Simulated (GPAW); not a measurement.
Consider AgClO4 (I-42m).

```xyz
6
Lattice="-2.4880 2.4880 3.3730 2.4880 -2.4880 3.3730 2.4880 2.4880 -3.3730" Properties=species:S:1:pos:R:3 pbc="T T T"
Ag    0.0000    0.0000    3.3730
Cl    0.0000    0.0000    0.0000
O     1.6655   -1.6655    2.5237
O     1.6655    1.6655    4.2223
O    -1.6655    1.6655    2.5237
O     0.8225    0.8225    0.8493
```

Absorber: atom 3, with 1 Cl at 1.44 Å (terminal, site symmetry m). Method: GPAW, LDA, full core hole (charged cell), 24-atom cell with 7.0 Å between holes, 4×4×4 k points, dipole transitions, Gaussian full width 0.9 eV up to 4 eV, rising linearly to 3.5 eV at 25 eV.

Q: Where do the maxima of the O K edge fall?

Main maxima up to 24 eV above the zero (height): 0.7 eV (3.88), 2.6 eV (3.33), 4.6 eV (0.54), 6.8 eV (0.78), 11.0 eV (1.09) and 19.9 eV (0.88). A K edge sees empty p states on the absorber. The total-energy difference plus the lowest empty eigenvalue puts the zero at 536.85 eV. One term is added: -8.83 eV, since the hole is spin-paired here and a spin-polarised one costs that much less in the free atom (computed apart). The photon energy is then 528.01 eV. The functional and the charged cell's background leave an error in such absolute values: in the free atom LDA prices this hole 4.1 eV below PBE (computed apart), and PBE is itself good to a few eV.

The O K spectrum (energy from the lowest empty level; intensity scaled to a mean of 1 over the first 20 eV; polarised curves are means over the symmetry-equivalent atoms):

```
E (eV)  isotropic  ε ⊥ c  ε ∥ c
  -2.0       0.00   0.00   0.00
  -1.0       0.00   0.00   0.00
   0.0       1.04   0.97   1.17
   1.0       3.45   3.28   3.79
   2.0       2.47   2.31   2.79
   3.0       2.34   2.48   2.06
   4.0       0.35   0.35   0.36
   5.0       0.44   0.43   0.46
   6.0       0.60   0.64   0.51
   7.0       0.77   0.65   1.01
   8.0       0.55   0.47   0.71
   9.0       0.52   0.62   0.32
  10.0       0.90   1.08   0.53
  11.0       1.09   1.24   0.80
  12.0       0.88   0.89   0.84
  13.0       0.56   0.53   0.62
  14.0       0.45   0.42   0.51
  15.0       0.45   0.41   0.52
  16.0       0.48   0.46   0.53
  17.0       0.60   0.59   0.62
  18.0       0.75   0.74   0.77
  19.0       0.85   0.84   0.89
  20.0       0.88   0.85   0.95
  21.0       0.85   0.80   0.94
  22.0       0.78   0.74   0.87
  23.0       0.71   0.69   0.76
  24.0       0.65   0.65   0.66
  25.0       0.61   0.62   0.60
  26.0       0.58   0.59   0.56
  27.0       0.57   0.59   0.54
  28.0       0.57   0.59   0.54
  29.0       0.58   0.59   0.55
  30.0       0.58   0.58   0.56
  31.0       0.58   0.59   0.57
  32.0       0.61   0.62   0.59
```

The mesh is coarse (0.25 Å⁻¹ between points), so small maxima may be mesh ripples. The structure is a published determination, not relaxed.

Measured cost of this study's runs, whether or not they are used above (GPAW, LDA, AgClO4, cutoff 500 eV), all on 4 MPI ranks of Arm Neoverse V2, shared host:

| run | atoms | k-mesh | spectrum's k-mesh | empty bands | core hole | wall time |
| --- | --- | --- | --- | --- | --- | --- |
| SCF | 6 | 7×7×7 | – | – | – | 39 s |
| core-level spectrum | 6 | 7×7×7 | 6×6×6 | 53 | – | 89 s |
| SCF | 24 | 3×3×3 | – | – | – | 94 s |
| core-level spectrum | 24 | 3×3×3 | 4×4×4 | 201 | FCH | 12 min |
| core-level spectrum | 24 | 3×3×3 | 4×4×4 | 201 | XCH | 12 min |

[Banner, clock and machine lines of the logs are left out without a mark of their own.]

[Logs are printed without paths, hosts, clocks, repeated set-up lines and the standing remarks that a program may print on its own settings, such as how far it seeks lower states.]

[Hosts, paths, dates, database ids (printed as entryN), source tags and the programs' standing remarks are cut or masked in the printed files.]

[Lists of maxima count a maximum above −3 eV only where it reaches 4 % of the highest in the window and stands out from its surroundings by 2 % of it (1.5 % where it reaches 55 %); shoulders and weaker maxima are passed over, and of the rest the first, up to two pre-edge ones and the few strongest are named.]
